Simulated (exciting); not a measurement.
# Pb L₃-edge absorption of HfPbO3, all-electron BSE

Aim: the Pb L₃ absorption edge of HfPbO3 with the electron–hole interaction treated explicitly, and what each term of the kernel does.

Method: X-ray absorption, core-level Bethe-Salpeter equation, exchange and statically screened direct term, Tamm-Dancoff, all-electron LAPW+lo LDA, in exciting sodium.

Report form: the programs' logs are mostly left out.

### Step 1. Set-up

It takes space group Pm-3m (No. 221, cubic). The conventional cell has a = 4.155 Å, b = 4.155 Å, c = 4.155 Å, α = 90.00°, β = 90.00°, γ = 90.00°. Nearest to Pb lie 12 O at 2.94 Å. Hf has 6 O at 2.08 Å nearest. Nearest to O lie 2 Hf at 2.08 Å. Farther neighbours and most contacts between anions are not listed.

Structure file:

```
Pb Hf O
1.0
     4.15548    0.00000    0.00000
     0.00000    4.15548    0.00000
     0.00000    0.00000    4.15548
Pb Hf O
1 1 3
Direct
  0.00000 0.00000 0.00000
  0.50000 0.50000 0.50000
  0.50000 0.50000 0.00000
  0.50000 0.00000 0.50000
  0.00000 0.50000 0.50000
```

Differences between curves are given as r.m.s. difference over r.m.s. height.

### Step 2. Ground state

The species files are the program's own, with muffin-tin radii set in the input.

input.xml

```
<input>
  <title>HfPbO3</title>
  <structure speciespath="." autormt="false" epslat="1.0e-5">
    <crystal>
      <basevect>7.8527210046 0.0000000000 0.0000000000</basevect>
      <basevect>0.0000000000 7.8527210046 0.0000000000</basevect>
      <basevect>0.0000000000 0.0000000000 7.8527210046</basevect>
    </crystal>
    <species speciesfile="Pb.xml" rmt="2.300">
      <atom coord="0.0000000000 0.0000000000 0.0000000000"/>
    </species>
    <species speciesfile="Hf.xml" rmt="2.208">
      <atom coord="0.5000000000 0.5000000000 0.5000000000"/>
    </species>
    <species speciesfile="O.xml" rmt="1.601">
      <atom coord="0.5000000000 0.5000000000 0.0000000000"/>
      <atom coord="0.5000000000 0.0000000000 0.5000000000"/>
      <atom coord="0.0000000000 0.5000000000 0.5000000000"/>
    </species>
  </structure>
  <groundstate do="fromscratch" xctype="LDA_PW" ngridk="4 4 4" rgkmax="7" gmaxvr="14" nempty="8" swidth="0.001" maxscl="100" epsengy="1e-5"/>
</input>
```

The run is started by

```
> OMP_NUM_THREADS=1 mpirun -n 2 exciting
```

It took 4.4 min on 2 MPI ranks of Intel Xeon at 2.50GHz (Skylake/Cascade Lake), shared host.

The warnings file holds hints only, no warning.

The mesh shows a gap of 2.29 eV. Core levels (Dirac, from the valence top):

| atom | level | energy (eV) |
| --- | --- | --- |
| Pb | 3s1/2 | -3765.3 |
| Pb | 3p1/2 | -3485.0 |
| Pb | 3p3/2 | -2996.9 |
| Pb | 3d3/2 | -2535.2 |
| Pb | 3d5/2 | -2431.3 |
| Pb | 4s1/2 | -847.3 |
| Pb | 4p1/2 | -726.1 |
| Pb | 4p3/2 | -606.4 |
| Pb | 4d3/2 | -408.6 |
| Pb | 4d5/2 | -386.3 |
| Pb | 4f5/2 | -130.0 |
| Pb | 4f7/2 | -125.0 |
| Pb | 5s1/2 | -138.4 |
| Pb | 5p1/2 | -96.8 |
| Pb | 5p3/2 | -74.3 |

### Step 3. A richer basis for the empty states

Each species file gets more local orbitals, built from u and its energy derivative at 0.15 Ha and u at 0.9 Ha.

input.xml is that of step 2.

SPECIES.xml, added lines

```
<lo l="L">  <!-- L = 0, 1, 2, and 3 from Cs on -->
  <wf matchingOrder="0" trialEnergy="0.1500" searchE="false"/>
  <wf matchingOrder="1" trialEnergy="0.1500" searchE="false"/>
  <wf matchingOrder="0" trialEnergy="0.9000" searchE="false"/>
</lo>
```

The run is started by

```
> OMP_NUM_THREADS=1 mpirun -n 2 exciting
```

Run time: 4.1 min. Hardware: 2 MPI ranks.

Against the first ground state the total energy moves by -7 meV an atom and the gap by 0.00 eV.

### Step 4. Screening, kernels and BSE for Pb atom 1

The absorber has 12 O at 2.94 Å (cuboctahedral, site symmetry m-3m).

input.xml, as its differences from that of step 3:

```diff
@@ -20,3 +20,19 @@
   </structure>
-  <groundstate do="fromscratch" xctype="LDA_PW" ngridk="4 4 4" rgkmax="7" gmaxvr="14" nempty="8" swidth="0.001" maxscl="100" epsengy="1e-5"/>
+  <groundstate do="skip" xctype="LDA_PW" ngridk="4 4 4" rgkmax="7" gmaxvr="14" nempty="8" swidth="0.001" maxscl="100" epsengy="1e-5"/>
+  <xs xstype="BSE" ngridk="3 3 3" ngridq="3 3 3" vkloff="0.097 0.273 0.493" rgkmax="7" nempty="35" gqmax="3" lmaxapwwf="5" lmaxemat="3" broad="0.10657" tevout="true">
+    <energywindow intv="473.648 475.264" points="439"/>
+    <screening screentype="full" nempty="57"/>
+    <BSE xas="true" xasspecies="1" xasatom="1" xasedge="L3" bsetype="singlet" nstlxas="1 31"/>
+    <qpointset>
+      <qpoint>0 0 0</qpoint>
+    </qpointset>
+    <plan>
+      <doonly task="xsgeneigvec"/>
+      <doonly task="writepmatxs"/>
+      <doonly task="scrgeneigvec"/>
+      <doonly task="scrwritepmat"/>
+      <doonly task="screen"/>
+      <doonly task="scrcoulint"/>
+    </plan>
+  </xs>
 </input>
```

input.xml for the exchange start (cutoff and plan only)

```
  gqmax="2"
  <plan>
    <doonly task="exccoulint"/>
  </plan>
```

input.xml for the last start (plan only)

```
  <plan>
    <doonly task="bse"/>
  </plan>
```

The run is started by

```
> OMP_NUM_THREADS=1 mpirun -n 2 exciting
> OMP_NUM_THREADS=1 mpirun -n 2 exciting
> OMP_NUM_THREADS=2 exciting
```

Run time: 44 min. Hardware: 2 MPI ranks.

Wall time by task: xsgeneigvec 55 s, writepmatxs 72 s, scrgeneigvec 40 s, scrwritepmat 25 s, screen 4 min, scrcoulint 9.7 min, exccoulint 26 min, bse 1.7 min.

The Pb L₃ spectrum of Pb atom 1 (energy from the Kohn–Sham onset, core level to the lowest empty state found on the meshes used, 12900.60 eV; the ground-state mesh sets it, and the shifted mesh has its lowest transition 0.22 eV above it; Im ε scaled to the maximum of the singlet run; cut below the end of the band set):

| E (eV) | Im ε |
| --- | --- |
| -11.5 | 0.03 |
| -11.0 | 0.03 |
| -10.5 | 0.04 |
| -10.0 | 0.04 |
| -9.5 | 0.04 |
| -9.0 | 0.04 |
| -8.5 | 0.04 |
| -8.0 | 0.05 |
| -7.5 | 0.05 |
| -7.0 | 0.05 |
| -6.5 | 0.06 |
| -6.0 | 0.06 |
| -5.5 | 0.06 |
| -5.0 | 0.07 |
| -4.5 | 0.07 |
| -4.0 | 0.08 |
| -3.5 | 0.08 |
| -3.0 | 0.09 |
| -2.5 | 0.10 |
| -2.0 | 0.11 |
| -1.5 | 0.12 |
| -1.0 | 0.13 |
| -0.5 | 0.15 |
| 0.0 | 0.16 |
| 0.5 | 0.18 |
| 1.0 | 0.20 |
| 1.5 | 0.22 |
| 2.0 | 0.25 |
| 2.5 | 0.27 |
| 3.0 | 0.30 |
| 3.5 | 0.34 |
| 4.0 | 0.38 |
| 4.5 | 0.43 |
| 5.0 | 0.48 |
| 5.5 | 0.55 |
| 6.0 | 0.63 |
| 6.5 | 0.71 |
| 7.0 | 0.79 |
| 7.5 | 0.86 |
| 8.0 | 0.92 |
| 8.5 | 0.97 |
| 9.0 | 0.99 |
| 9.5 | 1.00 |
| 10.0 | 0.99 |
| 10.5 | 0.98 |
| 11.0 | 0.95 |
| 11.5 | 0.92 |
| 12.0 | 0.89 |
| 12.5 | 0.86 |
| 13.0 | 0.83 |
| 13.5 | 0.80 |
| 14.0 | 0.78 |
| 14.5 | 0.76 |
| 15.0 | 0.74 |
| 15.5 | 0.72 |
| 16.0 | 0.71 |
| 16.5 | 0.69 |
| 17.0 | 0.67 |
| 17.5 | 0.64 |
| 18.0 | 0.61 |
| 18.5 | 0.58 |
| 19.0 | 0.55 |
| 19.5 | 0.52 |
| 20.0 | 0.49 |
| 20.5 | 0.46 |
| 21.0 | 0.44 |

Maxima (height): 9.4 eV (1.00).

The Hamiltonian has 3348 rows. The lowest groups of eigenvalues and the brightest ones, on the scale above (the program counts from the shifted mesh's onset, 0.22 eV higher). Core spinors bring spin-forbidden partners, so dark means forbidden by spin or by symmetry, and the shifted mesh splits states that symmetry would keep together:

| energy (eV) | states within 10 meV | relative strength |
| --- | --- | --- |
| -0.761 | 4 | 3.3e-4 |
| -0.683 | 4 | dark |
| -0.662 | 4 | dark |
| 0.070 | 4 | 0.0012 |
| 0.364 | 4 | 0.0062 |
| 0.431 | 4 | 0.0078 |
| 5.918 | 4 | 0.091 |
| 7.024 | 4 | 1.00 |
| 7.402 | 8 | 0.64 |
| 7.704 | 8 | 0.69 |
| 8.297 | 4 | 0.49 |
| 8.995 | 4 | 0.40 |
| 9.067 | 4 | 0.45 |
| 9.120 | 8 | 0.40 |

### Step 5. Independent particles

input.xml, as its differences from that of step 4:

```diff
@@ -24,3 +24,3 @@
     <screening screentype="full" nempty="57"/>
-    <BSE xas="true" xasspecies="1" xasatom="1" xasedge="L3" bsetype="singlet" nstlxas="1 31"/>
+    <BSE xas="true" xasspecies="1" xasatom="1" xasedge="L3" bsetype="IP" nstlxas="1 31"/>
     <qpointset>
@@ -29,8 +29,3 @@
     <plan>
-      <doonly task="xsgeneigvec"/>
-      <doonly task="writepmatxs"/>
-      <doonly task="scrgeneigvec"/>
-      <doonly task="scrwritepmat"/>
-      <doonly task="screen"/>
-      <doonly task="scrcoulint"/>
+      <doonly task="bse"/>
     </plan>
```

The run is started by

```
> OMP_NUM_THREADS=2 exciting
```

It took 6 s on 2 threads.

Maxima (height): 13.3 eV (0.89). The spectrum differs from the singlet run by 31 % r.m.s. Moving the earlier curve by +3.1 eV leaves 8 %. The highest maximum lies at 13.3 eV (0.89), against 9.4 eV (1.00).

### Step 6. Exchange alone

input.xml, as its differences from that of step 5:

```diff
@@ -24,3 +24,3 @@
     <screening screentype="full" nempty="57"/>
-    <BSE xas="true" xasspecies="1" xasatom="1" xasedge="L3" bsetype="IP" nstlxas="1 31"/>
+    <BSE xas="true" xasspecies="1" xasatom="1" xasedge="L3" bsetype="RPA" nstlxas="1 31"/>
     <qpointset>
```

The run is started by

```
> OMP_NUM_THREADS=2 exciting
```

Wall time 86 s (2 threads).

Maxima (height): 13.3 eV (0.89). The spectrum is that of the independent-particle run within 1 %.

### Step 7. The levels of theory side by side

| level | curve passes 0.15 (eV) | highest maximum (eV) | its height |
| --- | --- | --- | --- |
| IP | 2.1 | 13.3 | 0.89 |
| RPA | 2.1 | 13.3 | 0.89 |
| singlet | -0.4 | 9.4 | 1.00 |

| E (eV) | IP | RPA | singlet |
| --- | --- | --- | --- |
| -11.0 | 0.03 | 0.03 | 0.03 |
| -10.0 | 0.03 | 0.03 | 0.04 |
| -9.0 | 0.03 | 0.03 | 0.04 |
| -8.0 | 0.03 | 0.03 | 0.05 |
| -7.0 | 0.04 | 0.04 | 0.05 |
| -6.0 | 0.04 | 0.04 | 0.06 |
| -5.0 | 0.05 | 0.05 | 0.07 |
| -4.0 | 0.05 | 0.05 | 0.08 |
| -3.0 | 0.06 | 0.06 | 0.09 |
| -2.0 | 0.07 | 0.07 | 0.11 |
| -1.0 | 0.09 | 0.09 | 0.13 |
| 0.0 | 0.10 | 0.10 | 0.16 |
| 1.0 | 0.12 | 0.12 | 0.20 |
| 2.0 | 0.15 | 0.15 | 0.25 |
| 3.0 | 0.18 | 0.18 | 0.30 |
| 4.0 | 0.21 | 0.21 | 0.38 |
| 5.0 | 0.25 | 0.25 | 0.48 |
| 6.0 | 0.32 | 0.32 | 0.63 |
| 7.0 | 0.41 | 0.41 | 0.79 |
| 8.0 | 0.53 | 0.53 | 0.92 |
| 9.0 | 0.65 | 0.65 | 0.99 |
| 10.0 | 0.76 | 0.76 | 0.99 |
| 11.0 | 0.83 | 0.83 | 0.95 |
| 12.0 | 0.87 | 0.87 | 0.89 |
| 13.0 | 0.88 | 0.88 | 0.83 |
| 14.0 | 0.88 | 0.88 | 0.78 |
| 15.0 | 0.87 | 0.87 | 0.74 |
| 16.0 | 0.85 | 0.85 | 0.71 |
| 17.0 | 0.84 | 0.84 | 0.67 |
| 18.0 | 0.81 | 0.81 | 0.61 |
| 19.0 | 0.77 | 0.77 | 0.55 |
| 20.0 | 0.71 | 0.71 | 0.49 |
| 21.0 | 0.64 | 0.64 | 0.44 |

### Step 8. Results

```yaml
absorber_and_edge: Pb L₃, atom 1
surroundings: 12 O at 2.94 Å (cuboctahedral, site symmetry m-3m)
first_bright_state: 5.92 eV from the Kohn–Sham onset, on this mesh
highest_maximum: 9.4 eV
cost_of_the_bse_run: 44 min on 2 MPI ranks of Intel Xeon at 2.50GHz (Skylake/Cascade Lake), shared host; the last task ran on as many threads
```

Is a core exciton bound? No bright one: the first bright state (over 5 % of the brightest) lies at 5.92 eV from the Kohn–Sham onset and at 5.70 eV from the lowest bare transition of its own mesh; weaker or dark states reach down to -0.76 eV. Exchange alone changes the independent-particle spectrum by 0.0 % r.m.s. A mesh of 27 points doesn't converge binding energies, and fine structure above the first lines is partly noise of the mesh. Exchange and the short-range direct term aren't converged in the kernel cutoff. The zero comes from the unshifted 4×4×4 ground-state mesh; it is exact only where the band minimum lies on that mesh. The conduction states carry no spin here, so the exchange coupling to the spinor core hole is only partly held. This core level is treated alone, with no coupling to its spin–orbit partner. The Kohn–Sham onset, 12901 eV, is no photon energy (tabulated edge of the element: 13035 eV): the scale needs a rigid shift. No quasiparticle correction widens the gap or stretches the bands. Vibrations and energy-dependent lifetimes are left out. The structure is a Materials Project entry, computed there, and may be a hypothetical form.

[Logs are printed without paths, hosts, clocks, repeated set-up lines and the standing remarks that a program may print on its own settings, such as how far it seeks lower states.]

[Hosts, paths, dates, database ids (printed as entryN), source tags and the programs' standing remarks are cut or masked in the printed files.]
